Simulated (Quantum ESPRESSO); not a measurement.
# Collinear magnetic orders of BaCoS2 with Quantum ESPRESSO, part 2 of 2

Aim: find out which collinear order of BaCoS2 costs least.

Quantum ESPRESSO 7.5; LDA; plane waves with GBRV 1.5 LDA potentials, no spin-orbit coupling.

So far, absolute magnetization (μB): step 2 (start 1: ferro ++) 4.05.

### Step 3. Run 2 (antiferro +−)

pw.in reads:

```
&CONTROL
  calculation = 'scf'
  prefix = 'pwscf'
  outdir = './tmp'
  pseudo_dir = './pseudo'
  disk_io = 'nowf'
/
&SYSTEM
  ibrav = 0
  celldm(1) = 8
  nat = 8
  ntyp = 4
  ecutwfc = 40
  ecutrho = 280
  nbnd = 51
  occupations = 'smearing'
  smearing = 'fd'
  degauss = 0.00367493
  nspin = 2
  starting_magnetization(1) = 0
  starting_magnetization(2) = 0.1765
  starting_magnetization(3) = -0.1765
  starting_magnetization(4) = 0
/
&ELECTRONS
  conv_thr = 1.6d-08
  electron_maxstep = 150
  mixing_beta = 0.3
/
ATOMIC_SPECIES
Ba    137.3270 ba_lda_v1.uspp.F.UPF
Co1    58.9332 co_lda_v1.2.uspp.F.UPF
Co2    58.9332 co_lda_v1.2.uspp.F.UPF
S      32.0600 s_lda_v1.4.uspp.F.UPF
CELL_PARAMETERS alat
   0.7607683054095   -0.7668272397966    0.0000000000000
   0.7607683054095    0.7668272397966    0.0000000000000
   0.0000000000000    0.0000000000000    2.1119106737286
ATOMIC_POSITIONS crystal
Ba      0.7500000000    0.2500000000    0.1981000000
Ba      0.2500000000    0.7500000000    0.8019000000
Co1     0.7500000000    0.2500000000    0.5932000000
Co2     0.2500000000    0.7500000000    0.4068000000
S       0.7500000000    0.2500000000    0.8496000000
S       0.2500000000    0.7500000000    0.1504000000
S       0.7500000000    0.7500000000    0.5000000000
S       0.2500000000    0.2500000000    0.5000000000
K_POINTS automatic
4 4 2 0 0 0
```

Started as:

```sh
> OMP_NUM_THREADS=1 mpirun -n 4 pw.x -nk 4 -in pw.in > pw.out
```

Output:

```text
[banner, memory and clock lines left out]
Program PWSCF v.7.5 starts

     Message from routine setup:
     using ibrav=0 with symmetry is DISCOURAGED, use correct ibrav instead

     bravais-lattice index     =            0
     lattice parameter (alat)  =       8.0000  a.u.
     unit-cell volume          =    1261.6109 (a.u.)^3
     number of atoms/cell      =            8
     number of atomic types    =            4
     number of electrons       =        78.00
     number of Kohn-Sham states=           51
     kinetic-energy cutoff     =      40.0000  Ry
     charge density cutoff     =     280.0000  Ry
     scf convergence threshold =      1.6E-08
     mixing beta               =       0.3000
     number of iterations used =            8  plain     mixing
     Exchange-correlation=  SLA  PZ   NOGX NOGC
                           (   1   1   0   0   0   0   0)

     celldm(1)=   8.000000  celldm(2)=   0.000000  celldm(3)=   0.000000
     celldm(4)=   0.000000  celldm(5)=   0.000000  celldm(6)=   0.000000

     crystal axes: (cart. coord. in units of alat)
               a(1) = (   0.760768  -0.766827   0.000000 )
               a(2) = (   0.760768   0.766827   0.000000 )
               a(3) = (   0.000000   0.000000   2.111911 )

     reciprocal axes: (cart. coord. in units 2 pi/alat)
               b(1) = (  0.657230 -0.652037  0.000000 )
               b(2) = (  0.657230  0.652037 -0.000000 )
               b(3) = ( -0.000000  0.000000  0.473505 )

     PseudoPot. # 1 for Ba read from file:
     ba_lda_v1.uspp.F.UPF
     Pseudo is Ultrasoft + core correction, Zval = 10.0

     PseudoPot. # 2 for Co read from file:
     co_lda_v1.2.uspp.F.UPF
     Pseudo is Ultrasoft + core correction, Zval = 17.0

     PseudoPot. # 3 for Co read from file:
     co_lda_v1.2.uspp.F.UPF
     Pseudo is Ultrasoft + core correction, Zval = 17.0

     PseudoPot. # 4 for S  read from file:
     s_lda_v1.4.uspp.F.UPF
     Pseudo is Ultrasoft + core correction, Zval =  6.0

     atomic species   valence    mass     pseudopotential
     Ba               10.00   137.32700     Ba( 1.00)
     Co1              17.00    58.93320     Co( 1.00)
     Co2              17.00    58.93320     Co( 1.00)
     S                 6.00    32.06000     S ( 1.00)

     Starting magnetic structure
     atomic species   magnetization
     Ba              0.000
     Co1             0.176
     Co2            -0.176
     S               0.000

      4 Sym. Ops. (no inversion) found ( 2 have fractional translation)

   Cartesian axes

     site n.     atom                  positions (alat units)
         1        Ba     tau(   1) = (   0.7607683  -0.3834136   0.4183695  )
         2        Ba     tau(   2) = (   0.7607683   0.3834136   1.6935412  )
         3        Co1    tau(   3) = (   0.7607683  -0.3834136   1.2527854  )
         4        Co2    tau(   4) = (   0.7607683   0.3834136   0.8591253  )
         5        S      tau(   5) = (   0.7607683  -0.3834136   1.7942793  )
         6        S      tau(   6) = (   0.7607683   0.3834136   0.3176314  )
         7        S      tau(   7) = (   1.1411525  -0.0000000   1.0559553  )
         8        S      tau(   8) = (   0.3803842   0.0000000   1.0559553  )

     number of k points=    14  Fermi-Dirac smearing, width (Ry)=  0.0037
                       cart. coord. in units 2pi/alat
        k(    1) = (   0.0000000   0.0000000   0.0000000), wk =   0.0312500
        k(    2) = (   0.0000000   0.0000000  -0.2367524), wk =   0.0312500
        k(    3) = (   0.1643076   0.1630093   0.0000000), wk =   0.1250000
        k(    4) = (   0.1643076   0.1630093  -0.2367524), wk =   0.1250000
        k(    5) = (  -0.3286152  -0.3260187   0.0000000), wk =   0.0625000
        [... 9 further k-points ...]

     Dense  grid:    99833 G-vectors     FFT dimensions: (  48,  48,  90)

     Smooth grid:    43153 G-vectors     FFT dimensions: (  36,  36,  72)

     Check: negative core charge=   -0.000011
     Generating pointlists ...
     new r_m :   0.3036 (alat units)  2.4288 (a.u.) for type    1
     new r_m :   0.2234 (alat units)  1.7869 (a.u.) for type    2
     new r_m :   0.2234 (alat units)  1.7869 (a.u.) for type    3
     new r_m :   0.2234 (alat units)  1.7869 (a.u.) for type    4

     Initial potential from superposition of free atoms

     starting charge      75.9744, renormalised to      78.0000

     negative rho (up, down):  1.016E-01 1.016E-01
     Starting wfcs are   68 randomized atomic wfcs

     Self-consistent Calculation

     iteration #  1     ecut=    40.00 Ry     beta= 0.30
     Davidson diagonalization with overlap
     ethr =  1.00E-02,  avg # of iterations =  3.6

     negative rho (up, down):  9.744E-02 9.744E-02

     total energy              =    -832.29581102 Ry
     estimated scf accuracy    <       6.52873140 Ry

     total magnetization       =    -0.00 Bohr mag/cell
     absolute magnetization    =     6.27 Bohr mag/cell

     iteration #  2     ecut=    40.00 Ry     beta= 0.30
     Davidson diagonalization with overlap
     ethr =  8.37E-03,  avg # of iterations =  3.1

     negative rho (up, down):  9.656E-02 9.656E-02

     total energy              =    -833.07007797 Ry
     estimated scf accuracy    <      14.08253943 Ry

     total magnetization       =    -0.00 Bohr mag/cell
     absolute magnetization    =     0.98 Bohr mag/cell

     [... further iterations left out ...]

     iteration # 22     ecut=    40.00 Ry     beta= 0.30
     Davidson diagonalization with overlap
     ethr =  3.69E-11,  avg # of iterations =  2.0

     negative rho (up, down):  9.080E-02 9.080E-02

     total energy              =    -834.39799490 Ry
     estimated scf accuracy    <       0.00000002 Ry

     total magnetization       =     0.00 Bohr mag/cell
     absolute magnetization    =     3.01 Bohr mag/cell

     iteration # 23     ecut=    40.00 Ry     beta= 0.30
     Davidson diagonalization with overlap
     ethr =  2.17E-11,  avg # of iterations =  2.0

     negative rho (up, down):  9.080E-02 9.080E-02

     Magnetic moment per site  (integrated on atomic sphere of radius R)
     atom   1 (R=0.304)  charge=  7.3866  magn=  0.0084
     atom   2 (R=0.304)  charge=  7.3866  magn= -0.0084
     atom   3 (R=0.223)  charge= 15.0789  magn=  1.2599
     atom   4 (R=0.223)  charge= 15.0788  magn= -1.2593
     atom   5 (R=0.223)  charge=  3.7561  magn=  0.0620
     atom   6 (R=0.223)  charge=  3.7561  magn= -0.0620
     atom   7 (R=0.223)  charge=  3.7057  magn=  0.0000
     atom   8 (R=0.223)  charge=  3.7057  magn=  0.0000

     End of self-consistent calculation

     [... lines left out ...]
     the Fermi energy is     8.2696 ev

!    total energy              =    -834.39799490 Ry
     estimated scf accuracy    <          5.7E-09 Ry
     smearing contrib. (-TS)   =      -0.00390251 Ry
     internal energy E=F+TS    =    -834.39409239 Ry

     The total energy is F=E-TS. E is the sum of the following terms:
     one-electron contribution =    -692.91877304 Ry
     hartree contribution      =     377.62092131 Ry
     xc contribution           =    -153.50573624 Ry
     ewald contribution        =    -365.59050443 Ry

     total magnetization       =     0.00 Bohr mag/cell
     absolute magnetization    =     3.01 Bohr mag/cell

     convergence has been achieved in  23 iterations
```

Run time: 82 s. Hardware: 4 MPI ranks of Intel Xeon Platinum 8375C at 2.90GHz (Ice Lake), shared host; peak memory 1.2 GiB; 5.4 min of CPU time.

Spin moment in the atom's sphere by atom:

```csv
atom,spin moment in the atom's sphere (μB)
Ba1,0.01
Ba2,-0.01
Co3,1.26
Co4,-1.26
S5,0.06
S6,-0.06
S7,0.00
S8,0.00
```

Numbers from this step:

```
smearing term TS       : 0.05310 eV
magnetization          : 0 μB
absolute magnetization : 3.014 μB
final state            : antiferromagnetic
```

### Step 4. Energies of the orders

An order is kept where moments of 0.15 μB or more survive with the typed signs; meshes match where a doubled cell samples the same k points as the first cell.

Orders:

```csv
start,final state,typed order kept,energy over the lowest (meV a seeded atom),largest site moment (μB),net moment (μB a cell of the first run),mesh matched,CPU time (s)
ferro ++,ferromagnetic,yes,19.79,1.615,4.022,yes,232.6
antiferro +-,antiferromagnetic,yes,0,1.26,5.70e-4,yes,325.6
```

### Step 5. Results

- lowest state found: antiferromagnetic (from antiferro +-)
- largest site moment: 1.26 μB
- next state with moments: ferromagnetic, 19.8 meV a seeded atom higher

In words: This is the lowest of 2 collinear or spinless starts, no proof of the ground state. No Hubbard term acts here. In such compounds local and semilocal functionals without one often delocalise the d electrons, and can shrink or lose moments and miss the size, sign and order of the couplings.

[Logs and program files are shortened in this print: banners, set-up blocks, solver, clock and traceback lines can be left out without a mark of their own.]

[Logs are printed without paths, hosts, clocks, repeated set-up lines and the standing remarks that a program may print on its own settings, such as how far it seeks lower states.]

[Hosts, paths, dates, database ids (printed as entryN), source tags and the programs' standing remarks are cut or masked in the printed files.]

[Where a cell is said to come from a database of computed structures, the database is the Materials Project.]
